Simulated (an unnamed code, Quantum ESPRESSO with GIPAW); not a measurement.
## SrH4N2: NMR parameters from first principles

Aim: the magnetic shielding tensor of every site in SrH4N2 and the field gradients at its nuclei.

Main program and level: Quantum ESPRESSO with GIPAW 8.0dev (patched build); DFT, PBEsol, plane-wave PAW (pslibrary 1.0.0 recipes), scalar-relativistic, GIPAW; a patched development version of the program.

### 1. The structure

Symmetry: I4_1/amd, No. 141, tetragonal system. Conventional cell: a = 5.451 Å, b = 5.451 Å, c = 10.910 Å, α = 90.00°, β = 90.00°, γ = 90.00°. Nearest to Sr lie 6 N at 2.59 to 2.73 Å and 8 H at 2.89 Å. Nearest to N lie 2 H at 1.03 Å and 3 Sr at 2.59 to 2.73 Å. Nearest to H lie 1 N at 1.03 Å and 4 H at 1.63 to 2.88 Å and 2 Sr at 2.89 Å. Farther neighbours and most contacts between anions are not listed.

The cell is an entry of the Crystallography Open Database; it need not be the form that is stable at ambient conditions.

This structure had its atoms relaxed beforehand (DFT, PBEsol, plane-wave PAW (pslibrary 1.0.0 recipes), Quantum ESPRESSO with GIPAW), starting from the database entry, since shieldings follow bond lengths closely.

### 2. Ground state

First the ground state. The response equations take the occupied wavefunctions as exact, so conv_thr is set much tighter than for an energy. No empty states are asked for: the response is solved without them. The mesh has a spacing of 0.24 Å⁻¹ at most. The PAW files were made with ld1.x from the pslibrary 1.0.0 recipes, with GIPAW reconstruction switched on.

File scf.in:

```
&control
  calculation = 'scf'
  prefix = 'x'
  outdir = './tmp/'
  pseudo_dir = './'
/
&system
  ibrav = 0
  nat = 14
  ntyp = 3
  ecutwfc = 55
  ecutrho = 340
  nbnd = 24
/
&electrons
  conv_thr = 1.0d-10
  mixing_beta = 0.7
  electron_maxstep = 100
/
ATOMIC_SPECIES
  Sr 87.620 Sr.pbesol-spn-kjpaw_psl.1.0.0-gipaw.UPF
  N 14.007 N.pbesol-n-kjpaw_psl.1.0.0-gipaw.UPF
  H 1.008 H.pbesol-kjpaw_psl.1.0.0-gipaw.UPF
CELL_PARAMETERS angstrom
  -2.72550000 2.72550000 5.45500000
  2.72550000 -2.72550000 5.45500000
  2.72550000 2.72550000 -5.45500000
ATOMIC_POSITIONS crystal
  Sr 0.75000000 0.25000000 0.50000000
  Sr -0.00000000 -0.00000000 -0.00000000
  N 0.76257392 0.76257392 -0.00000000
  N 0.51257392 0.01257392 0.50000000
  N 0.98742608 0.48742608 0.50000000
  N 0.23742608 0.23742608 0.00000000
  H 0.29589665 0.44537562 0.14947897
  H 0.19537562 0.54589665 0.64947897
  H 0.29589665 0.14641768 0.85052103
  H 0.89641768 0.54589665 0.35052103
  H 0.45410335 0.10358232 0.64947897
  H 0.55462438 0.70410335 0.85052103
  H 0.45410335 0.80462438 0.35052103
  H 0.85358232 0.70410335 0.14947897
K_POINTS automatic
  7 7 7 0 0 0
```

Started as:

```
mpirun -np 4 pw.x -nk 4 -in scf.in > scf.out
```

The program printed:

```text
[...]
as large as its charge; the limit is 4.5
     Functions over the limit replaced by smooth ones with the moment of the charge, as mend_augmentation asks: 2
     This moves results (see INPUT_PW). Waves and levels in the save fit builds from 8.0dev_s219 on
     using ibrav=0 with symmetry is DISCOURAGED, use correct ibrav instead

     bravais-lattice index     =            0
     lattice parameter (alat)  =      12.6221  a.u.
     unit-cell volume          =    1093.8146 (a.u.)^3
     number of atoms/cell      =           14
     number of atomic types    =            3
     number of electrons       =        48.00
     number of Kohn-Sham states=           24
     kinetic-energy cutoff     =      55.0000  Ry
     charge density cutoff     =     340.0000  Ry
     scf convergence threshold =      1.0E-10
     mixing beta               =       0.7000
     number of iterations used =            8  plain     mixing
     Exchange-correlation= SLA-PW-PSX-PSC
                           (   1   4  10   8   0   0   0)
[...]
Sr               10.00    87.62000     Sr( 1.00)
     N                 5.00    14.00700     N ( 1.00)
     H                 1.00     1.00800     H ( 1.00)

     16 Sym. Ops., with inversion, found ( 8 have fractional translation)
[...]
number of k points=    40
[...]
Dense  grid:   115749 G-vectors     FFT dimensions: (  80,  80,  80)

     Smooth grid:    60357 G-vectors     FFT dimensions: (  60,  60,  60)

     Check: negative core charge=   -0.000005

     Initial potential from superposition of free atoms

     starting charge      47.9858, renormalised to      48.0000
     Starting wfcs are   40 randomized atomic wfcs

     Self-consistent Calculation

     iteration #  1     ecut=    55.00 Ry     beta= 0.70
     Davidson diagonalization with overlap
     ethr =  1.00E-02,  avg # of iterations =  2.0

     total energy              =    -632.36502844 Ry
     estimated scf accuracy    <       3.09552858 Ry

     iteration #  2     ecut=    55.00 Ry     beta= 0.70
     Davidson diagonalization with overlap
     ethr =  6.45E-03,  avg # of iterations =  3.2

     total energy              =    -633.11880120 Ry
     estimated scf accuracy    <       3.61241482 Ry

     iteration #  3     ecut=    55.00 Ry     beta= 0.70
     Davidson diagonalization with overlap
     ethr =  6.45E-03,  avg # of iterations =  2.0

     total energy              =    -633.73070026 Ry
     estimated scf accuracy    <       0.03482380 Ry

[...]
total energy              =    -633.76096888 Ry
[...]
iteration # 14     ecut=    55.00 Ry     beta= 0.70
     Davidson diagonalization with overlap
     ethr =  4.94E-12,  avg # of iterations =  2.5

     total energy              =    -633.76096888 Ry
     estimated scf accuracy    <          1.7E-10 Ry

     iteration # 15     ecut=    55.00 Ry     beta= 0.70
     Davidson diagonalization with overlap
     ethr =  3.47E-13,  avg # of iterations =  3.4

     End of self-consistent calculation
     [one-electron energies left out]

!    total energy              =    -633.76096889 Ry
     total all-electron energy =    -13156.850831 Ry
     estimated scf accuracy    <          4.6E-11 Ry

     The total energy is the sum of the following terms:
     one-electron contribution =     -83.60350567 Ry
     hartree contribution      =      60.29016815 Ry
     xc contribution           =     -65.00826094 Ry
     ewald contribution        =    -139.14421224 Ry
     one-center paw contrib.   =    -406.29515818 Ry

     convergence has been achieved in  15 iterations
[...]
JOB DONE.
```

Run time: 92 s. Hardware: 4 MPI ranks of Arm Neoverse V1, shared host; peak memory 1 GiB.

It converged in 15 cycles to an estimated accuracy of 5e-11 Ry, on 40 irreducible k-points.

### 3. GIPAW: job nmr

A uniform field breaks periodicity, so gipaw.x applies it as a wave of small q and takes the limit. It solves for the first-order states, builds the induced current and gets the field at each nucleus by Biot–Savart; the PAW spheres add what the smooth waves miss near the nuclei. pawproj makes the reconstruction use the PAW data sets' own projectors.

File nmr.in:

```
&inputgipaw
  job = 'nmr'
  prefix = 'x'
  tmp_dir = './tmp/'
  restart_mode = 'from_scratch'
  verbosity = 'low'
  q_gipaw = 0.01
  spline_ps = .true.
  conv_threshold = 1.0d-11
  use_nmr_macroscopic_shape = .false.
  pawproj(1) = .true.
  pawproj(2) = .true.
  pawproj(3) = .true.
/
```

Started as:

```
mpirun -np 4 gipaw.x -in nmr.in > nmr.out
```

The program printed:

```text
[banner, memory and clock lines left out]
[a note of our patched build left out]

     Parallelizing q-star over 1 images

     IMPORTANT: XC functional enforced from input :
     Exchange-correlation= PBESOL
                           (   1   4  10   8   0   0   0)
     Any further DFT definition will be discarded
     Please, verify this is what you really want

     In N.pbesol-n-kjpaw_psl.1.0.0-gipaw.UPF the largest augmentation function (projectors 1 and 4, L = 1) is 9.4 times
     as large as its charge; the limit is 4.5
     Functions over the limit replaced by smooth ones with the moment of the charge, as in the saved run: 2

     Check: negative core charge=   -0.000005
[...]
projs nearly linearly dependent: l=0  n1,n2= 1, 2  s=  0.99265140
[...]
projs nearly linearly dependent: l=0  n1,n2= 1, 2  s=  0.99970544
[...]
alpha_pv=     65.4943 eV

     spline_ps is .false., expect some extrapolation errors

     q-space interpolation up to    66.00 Rydberg

     GIPAW job: nmr
     NMR macroscopic correction: no
[...]
Computing the magnetic susceptibility     isolve=0    ethr=  0.1000E-10
     Starting from scratch
     k-point #    1 of    40      pool #  1    cpu time:       1.5
[...]
End of magnetic susceptibility calculation

     f-sum rule (1st term):
           -50.3312          0.0000         -0.0000
            -0.0000        -50.3312         -0.0000
            -0.0000         -0.0000        -50.3276

     f-sum rule (2nd term):
            -0.6014          0.0000         -0.0000
             0.0000         -0.6014         -0.0000
            -0.0000          0.0000         -0.6048

     f-sum rule (should be   -50.9318):
           -50.9326          0.0000         -0.0000
            -0.0000        -50.9326         -0.0000
            -0.0000         -0.0000        -50.9324

[... susceptibilities left out ...]
     Contributions to the NMR chemical shifts: -------------------------------

     Macroscopic shape contribution in ppm:                    0.00
             0.0000          0.0000          0.0000
             0.0000          0.0000          0.0000
             0.0000          0.0000          0.0000

     Core contribution in ppm:

     Atom  1  Sr  pos: (  0.000000  0.408049  0.408348)  core sigma:        3439.71
     Atom  2  Sr  pos: (  0.000000  0.000000  0.000000)  core sigma:        3439.71
     Atom  3  N   pos: (  0.000000 -0.000000  1.245582)  core sigma:         235.22
     Atom  4  N   pos: (  0.000000  0.408049  0.020538)  core sigma:         235.22
     Atom  5  N   pos: (  0.000000  0.408049  0.796158)  core sigma:         235.22
     Atom  6  N   pos: (  0.000000 -0.000000  0.387810)  core sigma:         235.22
     Atom  7  H   pos: (  0.121989 -0.000000  0.483315)  core sigma:           0.00
     Atom  8  H   pos: (  0.408049  0.121989  0.074967)  core sigma:           0.00
     Atom  9  H   pos: (  0.286059  0.408049 -0.333381)  core sigma:           0.00
     Atom 10  H   pos: (  0.000000  0.286059  0.891663)  core sigma:           0.00
     Atom 11  H   pos: (  0.121989  0.408049 -0.074967)  core sigma:           0.00
     Atom 12  H   pos: (  0.408049  0.286059  0.333381)  core sigma:           0.00
     Atom 13  H   pos: (  0.286059 -0.000000  0.741729)  core sigma:           0.00
     Atom 14  H   pos: (  0.000000  0.121989  1.150077)  core sigma:           0.00

     Bare contribution in ppm:

     Atom  1  Sr  pos: (  0.000000  0.408049  0.408348)  bare sigma:          84.63
[...]
Atom  2  Sr  pos: (  0.000000  0.000000  0.000000)  bare sigma:          84.63
[...]
Atom  3  N   pos: (  0.000000 -0.000000  1.245582)  bare sigma:          18.68
[...]
Atom  4  N   pos: (  0.000000  0.408049  0.020538)  bare sigma:          18.68
[...]
Atom  5  N   pos: (  0.000000  0.408049  0.796158)  bare sigma:          18.68
[...]
Atom  6  N   pos: (  0.000000 -0.000000  0.387810)  bare sigma:          18.68
[...]
Atom  7  H   pos: (  0.121989 -0.000000  0.483315)  bare sigma:          23.21
[...]
Atom  8  H   pos: (  0.408049  0.121989  0.074967)  bare sigma:          23.21
[...]
Atom  9  H   pos: (  0.286059  0.408049 -0.333381)  bare sigma:          23.21
[...]
Atom 10  H   pos: (  0.000000  0.286059  0.891663)  bare sigma:          23.21
[...]
Atom 11  H   pos: (  0.121989  0.408049 -0.074967)  bare sigma:          23.21
[...]
Atom 12  H   pos: (  0.408049  0.286059  0.333381)  bare sigma:          23.21
[...]
Atom 13  H   pos: (  0.286059 -0.000000  0.741729)  bare sigma:          23.21
[...]
Atom 14  H   pos: (  0.000000  0.121989  1.150077)  bare sigma:          23.21
[...]
Diamagnetic contribution in ppm:

     Atom  1  Sr  pos: (  0.000000  0.408049  0.408348)  dia sigma:         -26.28
[...]
Atom  2  Sr  pos: (  0.000000  0.000000  0.000000)  dia sigma:         -26.28
[...]
Atom  7  H   pos: (  0.121989 -0.000000  0.483315)  para sigma:           0.00
[...]
Atom  8  H   pos: (  0.408049  0.121989  0.074967)  para sigma:           0.00
[...]
Atom  9  H   pos: (  0.286059  0.408049 -0.333381)  para sigma:           0.00
[...]
Atom 10  H   pos: (  0.000000  0.286059  0.891663)  para sigma:           0.00
[...]
Atom 11  H   pos: (  0.121989  0.408049 -0.074967)  para sigma:           0.00
[...]
Atom 12  H   pos: (  0.408049  0.286059  0.333381)  para sigma:           0.00
[...]
Atom 13  H   pos: (  0.286059 -0.000000  0.741729)  para sigma:           0.00
[...]
Atom 14  H   pos: (  0.000000  0.121989  1.150077)  para sigma:           0.00
[...]
Paramagnetic US occ-occ contribution in ppm:

     Atom  1  Sr  pos: (  0.000000  0.408049  0.408348)  para_oo sigma:          -3.07
[...]
Atom  2  Sr  pos: (  0.000000  0.000000  0.000000)  para_oo sigma:          -3.07
[...]
Atom  3  N   pos: (  0.000000 -0.000000  1.245582)  para_oo sigma:          -0.07
[...]
Atom  4  N   pos: (  0.000000  0.408049  0.020538)  para_oo sigma:          -0.07
[...]
Atom  5  N   pos: (  0.000000  0.408049  0.796158)  para_oo sigma:          -0.07
[...]
Atom  6  N   pos: (  0.000000 -0.000000  0.387810)  para_oo sigma:          -0.07
[...]
Atom  7  H   pos: (  0.121989 -0.000000  0.483315)  para_oo sigma:           0.00
[...]
Atom  8  H   pos: (  0.408049  0.121989  0.074967)  para_oo sigma:           0.00
[...]
Atom  9  H   pos: (  0.286059  0.408049 -0.333381)  para_oo sigma:           0.00
[...]
Atom 10  H   pos: (  0.000000  0.286059  0.891663)  para_oo sigma:           0.00
[...]
Atom 11  H   pos: (  0.121989  0.408049 -0.074967)  para_oo sigma:           0.00
[...]
Atom 12  H   pos: (  0.408049  0.286059  0.333381)  para_oo sigma:           0.00
[...]
Atom 13  H   pos: (  0.286059 -0.000000  0.741729)  para_oo sigma:           0.00
[...]
Atom 14  H   pos: (  0.000000  0.121989  1.150077)  para_oo sigma:           0.00
[...]
Paramagnetic US L_R Q_R contribution in ppm:

     Atom  1  Sr  pos: (  0.000000  0.408049  0.408348)  para_lq sigma:         808.36
[...]
Atom  2  Sr  pos: (  0.000000  0.000000  0.000000)  para_lq sigma:         808.36
[...]
Atom  3  N   pos: (  0.000000 -0.000000  1.245582)  para_lq sigma:         -52.37
[...]
Atom  4  N   pos: (  0.000000  0.408049  0.020538)  para_lq sigma:         -52.37
[...]
Atom  5  N   pos: (  0.000000  0.408049  0.796158)  para_lq sigma:         -52.37
[...]
Atom  6  N   pos: (  0.000000 -0.000000  0.387810)  para_lq sigma:         -52.37
[...]
Atom  7  H   pos: (  0.121989 -0.000000  0.483315)  para_lq sigma:           0.00
[...]
Atom  8  H   pos: (  0.408049  0.121989  0.074967)  para_lq sigma:           0.00
[...]
Atom  9  H   pos: (  0.286059  0.408049 -0.333381)  para_lq sigma:           0.00
[...]
Atom 10  H   pos: (  0.000000  0.286059  0.891663)  para_lq sigma:           0.00
[...]
Atom 11  H   pos: (  0.121989  0.408049 -0.074967)  para_lq sigma:           0.00
[...]
Atom 12  H   pos: (  0.408049  0.286059  0.333381)  para_lq sigma:           0.00
[...]
Atom 13  H   pos: (  0.286059 -0.000000  0.741729)  para_lq sigma:           0.00
[...]
Atom 14  H   pos: (  0.000000  0.121989  1.150077)  para_lq sigma:           0.00
[...]
Total NMR chemical shifts in ppm: ---------------------------------------
     (adopting the Simpson convention for anisotropy and asymmetry)-----------

     Atom  1  Sr  pos: (  0.000000  0.408049  0.408348)  Total sigma:        2561.20
          2575.1441          0.0000         -0.0000
            -0.0000       2575.1441         -0.0000
            -0.0000         -0.0000       2533.3102

     Sr      1    anisotropy:    -41.83    eta:    0.0000
[...]
Atom  2  Sr  pos: (  0.000000  0.000000  0.000000)  Total sigma:        2561.20
[... its tensor is left out ...]
     Atom  3  N   pos: (  0.000000 -0.000000  1.245582)  Total sigma:         147.01
           210.2695          0.0000          0.0000
             0.0000         74.4426          0.0000
             0.0000          0.0000        156.3310

     N       3    anisotropy:   -108.86    eta:    0.7432
[...]
Atom  4  N   pos: (  0.000000  0.408049  0.020538)  Total sigma:         147.01
[... its tensor is left out ...]
     Atom  5  N   pos: (  0.000000  0.408049  0.796158)  Total sigma:         147.01
[... its tensor is left out ...]
     Atom  6  N   pos: (  0.000000 -0.000000  0.387810)  Total sigma:         147.01
[... its tensor is left out ...]
     Atom  7  H   pos: (  0.121989 -0.000000  0.483315)  Total sigma:          24.28
            25.1036         -0.0000          2.3529
            -0.0000         21.9264         -0.0000
             4.8467         -0.0000         25.8002

     H       7    anisotropy:      7.19    eta:    0.0190
[...]
Atom  8  H   pos: (  0.408049  0.121989  0.074967)  Total sigma:          24.28
[... its tensor is left out ...]
     Atom  9  H   pos: (  0.286059  0.408049 -0.333381)  Total sigma:          24.28
[... its tensor is left out ...]
     Atom 10  H   pos: (  0.000000  0.286059  0.891663)  Total sigma:          24.28
[... its tensor is left out ...]
     Atom 11  H   pos: (  0.121989  0.408049 -0.074967)  Total sigma:          24.28
[... its tensor is left out ...]
     Atom 12  H   pos: (  0.408049  0.286059  0.333381)  Total sigma:          24.28
[... its tensor is left out ...]
     Atom 13  H   pos: (  0.286059 -0.000000  0.741729)  Total sigma:          24.28
[... its tensor is left out ...]
     Atom 14  H   pos: (  0.000000  0.121989  1.150077)  Total sigma:          24.28
[... its tensor is left out ...]
```

Elapsed: 19 min, on 4 MPI ranks; peak memory 0.68 GiB.

The f-sum rule is met to 8.0e-4 of 50.9 (0.002 %). Converged shieldings require that this miss be small, but a small miss does not prove them. This build smooths some augmentation functions of the files as it reads them, which, it says, moves results; by how much was not measured here.

From the symmetric part of each tensor, with principal values σ11 ≤ σ22 ≤ σ33: σ_iso is their mean, the span is σ33 − σ11 and the skew 3(σ_iso − σ22)/span. (gipaw.x prints an anisotropy in another convention.)

```
site  atom no.  atoms in cell  σ_iso (ppm)  span (ppm)   skew
  Sr         1              2         2561          42  -1.00
   N         3              4        147.0       135.8  -0.21
   H         7              8        24.28        7.23   0.97
```

The macroscopic shape term is switched off. For a spherical sample the valence susceptibility of this run would add about 6 ppm to every site, a rough estimate, since the susceptibility converges slowly and lacks part of the PAW terms. Differences within the crystal don't depend on it, but shieldings of different compounds can't be compared to better than a few ppm without it.

An axis of order three or more runs through Sr, so two principal values coincide and the skew is ±1. In this run the largest span is that of N (site symmetry 2mm), with principal values 74.4, 156.3 and 210.3 ppm.

(Continued in part 2 of 2.)

[Banner, clock, file and message-heading lines were taken out of the pw.x and gipaw.x logs.]

[Logs are printed without paths, hosts, clocks, repeated set-up lines and the standing remarks that a program may print on its own settings, such as how far it seeks lower states.]

[Hosts, paths, dates, database ids (printed as entryN), source tags and the programs' standing remarks are cut or masked in the printed files.]

[Where no reference line passes its bar on scatter, no shift is given, so a measured shift of this compound may stand uncompared.]
